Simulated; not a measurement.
**Charge state 0 of Si_Zn in ZnO (P6_3mc)**

How does the lattice of ZnO (P6_3mc) respond to Si_Zn at charge 0, and which states lie at the filling edge? The model is a cell of 72 host atoms with 1 Zn taken out and 1 Si put in.

Method: plane-wave PAW DFT, r2SCAN; relaxation and single points of a defect supercell.

## (1) Set-up

The cell holds 72 atoms: 35 Zn, 36 O and 1 Si. Cell: a = 9.705 Å, b = 9.705 Å, c = 10.424 Å, α = 90.0°, β = 90.0°, γ = 120.0°. It derives from ZnO (space group P6_3mc). Nearest the centre at fractional (0.444, 0.556, 0.500): Si38 at 0.00 Å, O11 at 1.97 Å, O43 at 1.97 Å, O35 at 1.97 Å, O40 at 1.98 Å, Zn41 at 3.21 Å, Zn9 at 3.21 Å, Zn13 at 3.21 Å.

Screening for the image-charge correction: ε∞ = (5.30, 5.30, 5.34), ε0 = (10.07, 10.07, 10.93), from a response run on this crystal (DFPT, PBEsol) at that run's own cell.

The cell's shortest repeat is 9.7 Å.

## (2) Relaxing the atoms, r2SCAN

Random displacements of about 0.05 Å break the site symmetry at the start, so that the relaxation can reach a distorted minimum if there is one. Forces are taken at one point at (¼, ¼, ¼).

q0.relax/input.yaml reads:

```yaml
crystal:
  lattice:
    - [9.70468648, 0.0, 0.0]
    - [-4.85234324, 8.40450503, 0.0]
    - [0.0, 0.0, 10.424417]
  atoms:
    - { symbol: Zn, position: [0.22222222, 0.11111111, 0.25020876] }
    - { symbol: Zn, position: [0.11111111, 0.22222222, 0.00020876] }
    - { symbol: O, position: [0.22222222, 0.11111111, 0.43994624] }
    - { symbol: O, position: [0.11111111, 0.22222222, 0.18994624] }
    - { symbol: Zn, position: [0.22222222, 0.11111111, 0.75020876] }
    - { symbol: Zn, position: [0.11111111, 0.22222222, 0.50020876] }
    - { symbol: O, position: [0.22222222, 0.11111111, 0.93994624] }
    - { symbol: O, position: [0.11111111, 0.22222222, 0.68994624] }
    - { symbol: Zn, position: [0.22222222, 0.44444444, 0.25020876] }
    - { symbol: Zn, position: [0.11111111, 0.55555556, 0.00020876] }
    - { symbol: O, position: [0.22222222, 0.44444444, 0.43994624] }
    - { symbol: O, position: [0.11111111, 0.55555556, 0.18994624] }
    - { symbol: Zn, position: [0.22222222, 0.44444444, 0.75020876] }
    - { symbol: Zn, position: [0.11111111, 0.55555556, 0.50020876] }
    - { symbol: O, position: [0.22222222, 0.44444444, 0.93994624] }
    - { symbol: O, position: [0.11111111, 0.55555556, 0.68994624] }
    - { symbol: Zn, position: [0.22222222, 0.77777778, 0.25020876] }
    - { symbol: Zn, position: [0.11111111, 0.88888889, 0.00020876] }
    - { symbol: O, position: [0.22222222, 0.77777778, 0.43994624] }
    - { symbol: O, position: [0.11111111, 0.88888889, 0.18994624] }
    - { symbol: Zn, position: [0.22222222, 0.77777778, 0.75020876] }
    - { symbol: Zn, position: [0.11111111, 0.88888889, 0.50020876] }
    - { symbol: O, position: [0.22222222, 0.77777778, 0.93994624] }
    - { symbol: O, position: [0.11111111, 0.88888889, 0.68994624] }
    - { symbol: Zn, position: [0.55555556, 0.11111111, 0.25020876] }
    - { symbol: Zn, position: [0.44444444, 0.22222222, 0.00020876] }
    - { symbol: O, position: [0.55555556, 0.11111111, 0.43994624] }
    - { symbol: O, position: [0.44444444, 0.22222222, 0.18994624] }
    - { symbol: Zn, position: [0.55555556, 0.11111111, 0.75020876] }
    - { symbol: Zn, position: [0.44444444, 0.22222222, 0.50020876] }
    - { symbol: O, position: [0.55555556, 0.11111111, 0.93994624] }
    - { symbol: O, position: [0.44444444, 0.22222222, 0.68994624] }
    - { symbol: Zn, position: [0.55555556, 0.44444444, 0.25020876] }
    - { symbol: Zn, position: [0.44444444, 0.55555556, 0.00020876] }
    - { symbol: O, position: [0.55555556, 0.44444444, 0.43994624] }
    - { symbol: O, position: [0.44444444, 0.55555556, 0.18994624] }
    - { symbol: Zn, position: [0.55555556, 0.44444444, 0.75020876] }
    - { symbol: Si, position: [0.44444444, 0.55555556, 0.50020876] }
    - { symbol: O, position: [0.55555556, 0.44444444, 0.93994624] }
    - { symbol: O, position: [0.44444444, 0.55555556, 0.68994624] }
    - { symbol: Zn, position: [0.55555556, 0.77777778, 0.25020876] }
    - { symbol: Zn, position: [0.44444444, 0.88888889, 0.00020876] }
    - { symbol: O, position: [0.55555556, 0.77777778, 0.43994624] }
    - { symbol: O, position: [0.44444444, 0.88888889, 0.18994624] }
    - { symbol: Zn, position: [0.55555556, 0.77777778, 0.75020876] }
    - { symbol: Zn, position: [0.44444444, 0.88888889, 0.50020876] }
    - { symbol: O, position: [0.55555556, 0.77777778, 0.93994624] }
    - { symbol: O, position: [0.44444444, 0.88888889, 0.68994624] }
    - { symbol: Zn, position: [0.88888889, 0.11111111, 0.25020876] }
    - { symbol: Zn, position: [0.77777778, 0.22222222, 0.00020876] }
    - { symbol: O, position: [0.88888889, 0.11111111, 0.43994624] }
    - { symbol: O, position: [0.77777778, 0.22222222, 0.18994624] }
    - { symbol: Zn, position: [0.88888889, 0.11111111, 0.75020876] }
    - { symbol: Zn, position: [0.77777778, 0.22222222, 0.50020876] }
    - { symbol: O, position: [0.88888889, 0.11111111, 0.93994624] }
    - { symbol: O, position: [0.77777778, 0.22222222, 0.68994624] }
    - { symbol: Zn, position: [0.88888889, 0.44444444, 0.25020876] }
    - { symbol: Zn, position: [0.77777778, 0.55555556, 0.00020876] }
    - { symbol: O, position: [0.88888889, 0.44444444, 0.43994624] }
    - { symbol: O, position: [0.77777778, 0.55555556, 0.18994624] }
    - { symbol: Zn, position: [0.88888889, 0.44444444, 0.75020876] }
    - { symbol: Zn, position: [0.77777778, 0.55555556, 0.50020876] }
    - { symbol: O, position: [0.88888889, 0.44444444, 0.93994624] }
    - { symbol: O, position: [0.77777778, 0.55555556, 0.68994624] }
    - { symbol: Zn, position: [0.88888889, 0.77777778, 0.25020876] }
    - { symbol: Zn, position: [0.77777778, 0.88888889, 0.00020876] }
    - { symbol: O, position: [0.88888889, 0.77777778, 0.43994624] }
    - { symbol: O, position: [0.77777778, 0.88888889, 0.18994624] }
    - { symbol: Zn, position: [0.88888889, 0.77777778, 0.75020876] }
    - { symbol: Zn, position: [0.77777778, 0.88888889, 0.50020876] }
    - { symbol: O, position: [0.88888889, 0.77777778, 0.93994624] }
    - { symbol: O, position: [0.77777778, 0.88888889, 0.68994624] }
  host:
    repeats: [3, 3, 2]
    atoms:
      - { symbol: Zn, position: [0.66666667, 0.33333333, 0.50041752] }
      - { symbol: Zn, position: [0.33333333, 0.66666667, 0.00041752] }
      - { symbol: O, position: [0.66666667, 0.33333333, 0.87989248] }
      - { symbol: O, position: [0.33333333, 0.66666667, 0.37989248] }
basis:
  ecutwfc: 500
  xc_grid: 2
hamiltonian:
  xc: r2scan
  pseudopotentials: { kind: paw, paw: { folder: soft_1 } }
kpoints:
  mp_grid: { grid: [1, 1, 1], shift: [0.25, 0.25, 0.25] }
scf:
  occupations: { method: fixed }
  max_iter: 100
output:
  forces: true
  charged_corrections:
    epsilon: [5.3, 5.3, 5.34]
    static_epsilon: [10.07, 10.07, 10.93]
    defect_position: [0.444444, 0.555556, 0.500209]
relax:
  f_tol: 0.02
  max_steps: 80
  random_displacement: { amplitude: 0.05, seed: 1215 }
checkpoint:
  write: "../q0.relax.run"
  compress: false
  write_wavefunctions: true
  write_every: 100000
```

Started as:

```console
$ dft run input.yaml --threads 4 --pin off --max-ram 15073MiB --backend cpu --events-out ev --progress --plain --runs-dir out
```

Numbers of over 12 decimals in the logs are rounded to 6 here.

The log of the run:

```text
[... repeated set-up lines and file paths are left out, and long positions are rounded to six places ...]
Engine: dft, aarch64-unknown-linux-gnu
Pseudopotentials: kind: paw
Pseudopotential: Zn, paw, valence charge 12, recommended cutoff 500 eV (meta_gga), soft_1/Zn.paw
Pseudopotential: O, paw, valence charge 6, recommended cutoff 500 eV (meta_gga), soft_1/O.paw
Pseudopotential: Si, paw, valence charge 4, recommended cutoff 500 eV (meta_gga), soft_1/Si.paw
Functional definition: r2SCAN
  parameter k0 = 0.174
  parameter k1 = 0.065
  parameter a1 = 4.9479
  exchange = r2scan_x(k0 = k0, k1 = k1, a1 = a1)
  correlation = r2scan_c
Crystal: 72 atoms, lattice volume = 850.248 Å³
Basis set: ecut = 500 eV, 21561 PW (Γ), exchange–correlation on 144×144×160 points (8 copies of the dense FFT grid, shifted against one another)
Bands: 392, of which v1, the nominal top of the filled ones, is band 320 counted from 1 (319 counted from 0)
Symmetry: 1 space group operations
k-points: 1
Non-local potential: Zn, projectors of the file, l = 0: 2, l = 1: 2, l = 2: 3, l = 3: 1
Non-local potential: O, projectors of the file, l = 0: 2, l = 1: 2, l = 2: 1
Non-local potential: Si, projectors of the file, l = 0: 2, l = 1: 2, l = 2: 1
PAW form: soft (Blöchl's): semilocal exchange-correlation on the pseudo side does not see the compensation charge
PAW frozen core: Zn, regenerated for the run's functional (the file was generated under x = pbe(κ = 0.804, μ = 0.219515), c = pbe(β = 0.066725))
PAW frozen core: O, regenerated for the run's functional (the file was generated under x = pbe(κ = 0.804, μ = 0.219515), c = pbe(β = 0.066725))
PAW frozen core: Si, regenerated for the run's functional (the file was generated under x = pbe(κ = 0.804, μ = 0.219515), c = pbe(β = 0.066725))
PAW one-centre angular grid: Zn, 590 points (default); XC on 160 Gauss nodes
PAW one-centre angular grid: O, 302 points (default); XC on 160 Gauss nodes
PAW one-centre angular grid: Si, 302 points (default); XC on 160 Gauss nodes
Initial density: superposition of atomic densities (chi_scale 0.1, normalization cell, long waves kept (reshape's long-wave potential 0.26 eV rms))
Initial wavefunctions: pseudopotential atomic-orbital guess
Functional: x = r2scan, c = r2scan; τ floored in thin density (d = 2e-4 eV/Å³)
SCF iter   1: F=—  HF=-137548.106209 eV  |F-HF|=—  |Δ(HF+E_count)|=         —  Δρ=1.25e-1  dr2=7.93e1  dr2_τ=1.64e0  ethr=3.10e-3  ⟨swp⟩=4.0  Hψ=1429  notcnv=0  defer=70
preconditioner: auto → Resta (q_TF=auto, 2.602 Å⁻¹)  ε∞=5.7  [insulator: Δε(μ)=0.821 eV  Ē_g=14.888 eV  n_scr=242 (ndim 8)  ℏωp=32.2 eV  f_vac=0.000  ε∞_Penn≈5.7]
SCF iter   2: F=—  HF=-137528.998858 eV  |F-HF|=—  |Δ(HF+E_count)|=    1.91e1  Δρ=3.06e-2  dr2=7.15e0  dr2_τ=3.85e-1  ethr=3.10e-3  ⟨swp⟩=3.0  Hψ=720  notcnv=0  defer=69
SCF iter   3: F=—  HF=-137527.959842 eV  |F-HF|=—  |Δ(HF+E_count)|=    1.04e0  Δρ=2.12e-2  dr2=3.09e0  dr2_τ=7.70e-2  ethr=1.12e-3  ⟨swp⟩=2.0  Hψ=750  notcnv=0  defer=69
SCF iter   4: F=—  HF=-137527.942270 eV  |F-HF|=—  |Δ(HF+E_count)|=   1.76e-2  Δρ=8.28e-3  dr2=2.94e-1  dr2_τ=1.13e-2  ethr=4.82e-4  ⟨swp⟩=3.0  Hψ=614  notcnv=0  defer=70
SCF iter   5: F=—  HF=-137528.167389 eV  |F-HF|=—  |Δ(HF+E_count)|=   2.25e-1  Δρ=3.41e-3  dr2=9.91e-2  dr2_τ=6.42e-3  ethr=4.59e-5  ⟨swp⟩=2.0  Hψ=750  notcnv=0  defer=70
SCF iter   6: F=—  HF=-137528.146192 eV  |F-HF|=—  |Δ(HF+E_count)|=   2.12e-2  Δρ=1.29e-3  dr2=1.06e-2  dr2_τ=9.65e-4  ethr=1.55e-5  ⟨swp⟩=3.0  Hψ=650  notcnv=0  defer=70
SCF iter   7: F=—  HF=-137528.147544 eV  |F-HF|=—  |Δ(HF+E_count)|=   1.35e-3  Δρ=4.45e-4  dr2=1.08e-3  dr2_τ=1.02e-4  ethr=1.65e-6  ⟨swp⟩=2.0  Hψ=648  notcnv=0  defer=70
SCF iter   8: F=—  HF=-137528.149002 eV  |F-HF|=—  |Δ(HF+E_count)|=   1.46e-3  Δρ=2.45e-4  dr2=4.20e-4  dr2_τ=4.55e-5  ethr=1.68e-7  ⟨swp⟩=2.0  Hψ=711  notcnv=0  defer=70
SCF iter   9: F=—  HF=-137528.148990 eV  |F-HF|=—  |Δ(HF+E_count)|=   1.24e-5  Δρ=5.27e-5  dr2=1.78e-5  dr2_τ=1.19e-6  ethr=6.56e-8  ⟨swp⟩=2.0  Hψ=643  notcnv=0  defer=70
SCF iter  10: F=-137528.148985 eV  HF=-137528.148995 eV  |F-HF|=9.54e-6  |Δ(HF+E_count)|=   5.06e-6  Δρ=4.02e-5  dr2=9.98e-6  dr2_τ=8.82e-7  ethr=1.56e-9  ⟨swp⟩=4.0  Hψ=1320  notcnv=0
SCF 1 converged in 10 iterations: F = -137528.148985 eV  dr2 = 9.98e-6
  greatest PAW one-centre occupation: 0.987 electrons in one spin orbital (limit 2), on the Zn atom at site 21 (counted from 0), in its partial waves of l = 2
relax step   1: F+E_penalty+E_count = -137528.14898532 eV  Δ(F+E_penalty+E_count) = +0.000e0 eV  max|allowed force component| = 2.159e0 eV/Å  Δτ_max = 0.0000 Å  (10 SCF iters, dr2 threshold 1.00e-5 eV, accepted)
[... the SCF cycles and remarks between the steps are left out from here to the last step ...]
relax step   2: F+E_penalty+E_count = -137529.14646360 eV  Δ(F+E_penalty+E_count) = -9.975e-1 eV  max|allowed force component| = 2.364e0 eV/Å  Δτ_max = 0.0588 Å  (6 SCF iters, dr2 threshold 1.00e-4 eV, accepted)
relax step   3: F+E_penalty+E_count = -137531.54254084 eV  Δ(F+E_penalty+E_count) = -2.396e0 eV  max|allowed force component| = 2.383e0 eV/Å  Δτ_max = 0.1916 Å  (8 SCF iters, dr2 threshold 1.00e-4 eV, accepted)
relax step   4: F+E_penalty+E_count = -137531.74485356 eV  Δ(F+E_penalty+E_count) = -2.023e-1 eV  max|allowed force component| = 2.993e0 eV/Å  Δτ_max = 0.1946 Å  (6 SCF iters, dr2 threshold 1.00e-4 eV, accepted)
relax step   5: F+E_penalty+E_count = -137532.24626598 eV  Δ(F+E_penalty+E_count) = -5.014e-1 eV  max|allowed force component| = 1.719e-1 eV/Å  Δτ_max = 0.0896 Å  (6 SCF iters, dr2 threshold 1.00e-4 eV, accepted)
relax step   6: F+E_penalty+E_count = -137532.24997573 eV  Δ(F+E_penalty+E_count) = -3.710e-3 eV  max|allowed force component| = 2.314e-1 eV/Å  Δτ_max = 0.0314 Å  (7 SCF iters, dr2 threshold 1.85e-6 eV, accepted)
relax step   7: F+E_penalty+E_count = -137532.25457086 eV  Δ(F+E_penalty+E_count) = -4.595e-3 eV  max|allowed force component| = 2.060e-2 eV/Å  Δτ_max = 0.0237 Å  (6 SCF iters, dr2 threshold 3.35e-6 eV, accepted)
SCF iter   1: F=—  HF=-137532.253106 eV  |F-HF|=—  |Δ(HF+E_count)|=         —  Δρ=4.66e-4  dr2=8.16e-4  dr2_τ=9.43e-3  ethr=1.83e-6  ⟨swp⟩=5.0  Hψ=886  notcnv=0  defer=70
SCF iter   2: F=—  HF=-137532.253982 eV  |F-HF|=—  |Δ(HF+E_count)|=   8.76e-4  Δρ=2.45e-4  dr2=2.05e-4  dr2_τ=1.10e-5  ethr=1.27e-7  ⟨swp⟩=2.0  Hψ=749  notcnv=0  defer=70
SCF iter   3: F=—  HF=-137532.254005 eV  |F-HF|=—  |Δ(HF+E_count)|=   2.29e-5  Δρ=5.54e-5  dr2=1.47e-5  dr2_τ=2.32e-6  ethr=3.20e-8  ⟨swp⟩=2.0  Hψ=645  notcnv=0  defer=67
SCF iter   4: F=—  HF=-137532.254687 eV  |F-HF|=—  |Δ(HF+E_count)|=   6.81e-4  Δρ=2.20e-5  dr2=2.44e-6  dr2_τ=2.61e-7  ethr=2.30e-9  ⟨swp⟩=2.0  Hψ=645  notcnv=0  defer=67
SCF iter   5: F=—  HF=-137532.254687 eV  |F-HF|=—  |Δ(HF+E_count)|=   1.54e-7  Δρ=9.43e-6  dr2=4.85e-7  dr2_τ=2.26e-8  ethr=3.81e-10  ⟨swp⟩=2.0  Hψ=645  notcnv=0  defer=67
SCF iter   6: F=—  HF=-137532.254687 eV  |F-HF|=—  |Δ(HF+E_count)|=   2.67e-7  Δρ=5.19e-6  dr2=1.63e-7  dr2_τ=1.40e-8  ethr=1.56e-11  ⟨swp⟩=5.0  Hψ=1356  notcnv=0
SCF iter   7: F=-137532.254687 eV  HF=-137532.254687 eV  |F-HF|=1.22e-9  |Δ(HF+E_count)|=   3.48e-8  Δρ=1.11e-6  dr2=6.23e-9  dr2_τ=3.35e-10  ethr=1.56e-11  ⟨swp⟩=4.0  Hψ=1320  notcnv=0
SCF 8 converged in 7 iterations: F = -137532.254687 eV  dr2 = 6.23e-9
relax step   8: F+E_penalty+E_count = -137532.25468705 eV  Δ(F+E_penalty+E_count) = -1.162e-4 eV  max|allowed force component| = 1.439e-2 eV/Å  Δτ_max = 0.0052 Å  (7 SCF iters, accepted)
NSCF: frozen V_eff on 1 k-points
the band table was solved once a step of the walk had ended and its energy, with any forces and stress, was formed, with the checks that follow a solve (1534 applications of the Hamiltonian). They found nothing against the state; [...]
iter 1 solved again at ethr=1.00e-12 eV; its pass at ethr=3.10e-3 eV (dr2=6.22e-9 eV) is discarded
SCF iter   1: F=—  HF=-137532.254687 eV  |F-HF|=—  |Δ(HF+E_count)|=         —  Δρ=1.11e-6  dr2=6.23e-9  dr2_τ=3.34e-10  ethr=1.00e-12  ⟨swp⟩=2.0  Hψ=1408  notcnv=0
SCF iter   2: F=-137532.254687 eV  HF=-137532.254687 eV  |F-HF|=5.53e-10  |Δ(HF+E_count)|=   1.54e-9  Δρ=6.26e-7  dr2=2.38e-9  dr2_τ=9.48e-11  ethr=1.00e-12  ⟨swp⟩=3.0  Hψ=717  notcnv=0
SCF 9 converged in 2 iterations: F = -137532.254687 eV  dr2 = 2.38e-9
NSCF: frozen V_eff on 1 k-points
the band table was solved once a step of the walk had ended and its energy, with any forces and stress, was formed, with the checks that follow a solve (1102 applications of the Hamiltonian). They found nothing against the state; [...]
SCF converged after 2 iterations
Free energy (F): -137532.254687 eV
Harris-Foulkes:  -137532.254687 eV  (|F-HF|=5.53e-10)
Internal energy: -137532.254687 eV  (E = F + TS)
E sigma→0 (E₀):  -137532.254687 eV
Fermi energy:    9.396939 eV
--- Per-component energies (eV) ---
  E_band       = 805.666842
  E_kinetic    = 11246.353314
  E_local      = -78617.139024  (includes V_loc(G=0)·N_el)
  E_nonlocal   = 30992.973579
  E_hartree    = 29685.414217
  E_xc         = -5031.751344
  E_vxc        = -5492.003280  (∫ρ·V_xc dr)
  E_paw        = -73600.426743  (= ΣΔE_a)
  E_vpaw       = -17018.711590  (= ΣTr[D̂ρ^β])
  E_aug_tail   = 0.011744  (compensation charges beyond the density's cutoff)
  E_vtau       = 323.353931  (kinetic-family band-sum trace: ∫τ·v_τ [+ j·A + Jᵃ·Aᵃ] dr)
  E_ewald      = -52200.072528
  E_core_change = -7.617904  (= ΣΔE_core)
  E_smearing   = -0.000000  (= −TS)
  E_closure    = 0.000000  (closes the sum)
  Σ components = -137532.254687   (vs F -137532.254687, Δ=0.00e0)
--- Forces (eV/Å), atoms counted from 1 ---
  atom   1  Zn     0.00259401     0.00012821    -0.00161501
  atom   2  Zn    -0.00243473    -0.00028282     0.00013163
  [... 6 atoms left out ...]
  atom   9  Zn     0.00183650    -0.00146627     0.00439857
  [... 1 atom left out ...]
  atom  11  O      0.01206801     0.00736541    -0.00296755
  [... 1 atom left out ...]
  atom  13  Zn     0.00358090    -0.00073746     0.00103706
  [... 19 atoms left out ...]
  atom  33  Zn     0.00359828    -0.00104927     0.00044479
  [... 1 atom left out ...]
  atom  35  O      0.01207006    -0.00683766     0.00209203
  [... 2 atoms left out ...]
  atom  38  Si    -0.00822839     0.00281663    -0.01430989
  [... 1 atom left out ...]
  atom  40  O     -0.00342777     0.00051015     0.01287204
  atom  41  Zn     0.00338414     0.00120108     0.00353956
  [... 1 atom left out ...]
  atom  43  O      0.00025505    -0.00623804    -0.00025082
  [... 1 atom left out ...]
  atom  45  Zn     0.00403403    -0.00121337     0.00091790
  [... 27 atoms left out ...]
  max |Σ_I F_I| component: 5.96e-3 eV/Å
--- Band table (eV) ---
  k-point 0: bands = ["-13.9789", "-12.8129", "-12.8082", "-12.7929", [... 384 left out ...] "17.5181", "17.6285", "17.7695", "17.8032"]
--- Relaxed structure (8 steps of the walk, 8 accepted, 0 SCFs on fresh bases) ---
  F+E_penalty+E_count = -137532.25468705 eV   max|allowed force component| = 1.439e-2 eV/Å
  atoms:
    - { symbol: Zn, position: [0.222103, 0.110022, 0.248440] }
    - { symbol: Zn, position: [0.111607, 0.221918, 0.000677] }
    [... 6 atoms left out ...]
    - { symbol: Zn, position: [0.223848, 0.444902, 0.246447] }
    [... 1 atom left out ...]
    - { symbol: O, position: [0.257807, 0.461629, 0.449449] }
    [... 1 atom left out ...]
    - { symbol: Zn, position: [0.217034, 0.441407, 0.750186] }
    [... 19 atoms left out ...]
    - { symbol: Zn, position: [0.555320, 0.444865, 0.246695] }
    [... 1 atom left out ...]
    - { symbol: O, position: [0.538388, 0.461532, 0.449623] }
    [... 2 atoms left out ...]
    - { symbol: Si, position: [0.444691, 0.555020, 0.501514] }
    [... 1 atom left out ...]
    - { symbol: O, position: [0.444554, 0.555284, 0.661015] }
    - { symbol: Zn, position: [0.555296, 0.776528, 0.246673] }
    [... 1 atom left out ...]
    - { symbol: O, position: [0.538091, 0.741932, 0.449438] }
    [... 1 atom left out ...]
    - { symbol: Zn, position: [0.558461, 0.782985, 0.750349] }
    [... 27 atoms left out ...]
```

Wall time 5.2 min (4 threads of Arm Neoverse V1, shared host); peak memory 2.8 GiB.

Relaxation path:

```csv
step,energy less that of the first step (eV),largest force component (eV/Å)
1,0.0000,2.1586
2,-0.9975,2.3639
3,-3.3936,2.3833
4,-3.5959,2.9933
5,-4.0973,0.1719
6,-4.1010,0.2314
7,-4.1056,0.0206
8,-4.1057,0.0144
```

The atoms that moved most (Å, from the sites as typed, ahead of the random displacement, the mean shift of all atoms taken out):

```csv
atom,dx,dy,dz,length
O43,0.000,-0.298,0.100,0.315
O11,0.257,0.147,0.100,0.313
O35,-0.254,0.146,0.102,0.311
O40,-0.002,0.001,-0.301,0.301
Zn45,-0.002,0.047,0.002,0.047
Zn13,-0.040,-0.023,0.001,0.046
Zn6,0.009,-0.043,0.009,0.045
Zn70,0.041,0.013,0.010,0.044
```

The largest force component ends at 0.0144 eV/Å, within the tolerance of 0.02 eV/Å. The energy fell by 4.11 eV, counted from the randomly displaced start.

Neighbours of Si38 at the end:

```csv
atom,distance (Å)
O11,1.662
O43,1.662
O40,1.663
O35,1.664
Zn13,3.222
Zn37,3.222
Zn45,3.225
Zn33,3.240
Zn9,3.243
Zn41,3.244
O36,3.251
Zn30,3.264
Zn14,3.265
Zn46,3.265
Zn6,3.266
Zn62,3.267
```

[end of part 1 of 2]

[Logs are printed without paths, hosts, clocks, repeated set-up lines and the standing remarks that a program may print on its own settings, such as how far it seeks lower states.]

[Hosts, paths, dates, database ids (printed as entryN), source tags and the programs' standing remarks are cut or masked in the printed files.]

[A defect's name tells the site on which it was built; relaxed atoms can leave that site.]

[For some hosts the program warned that the k-mesh of the response run may be too coarse for force constants and the static dielectric constant; such warnings are not shown here.]
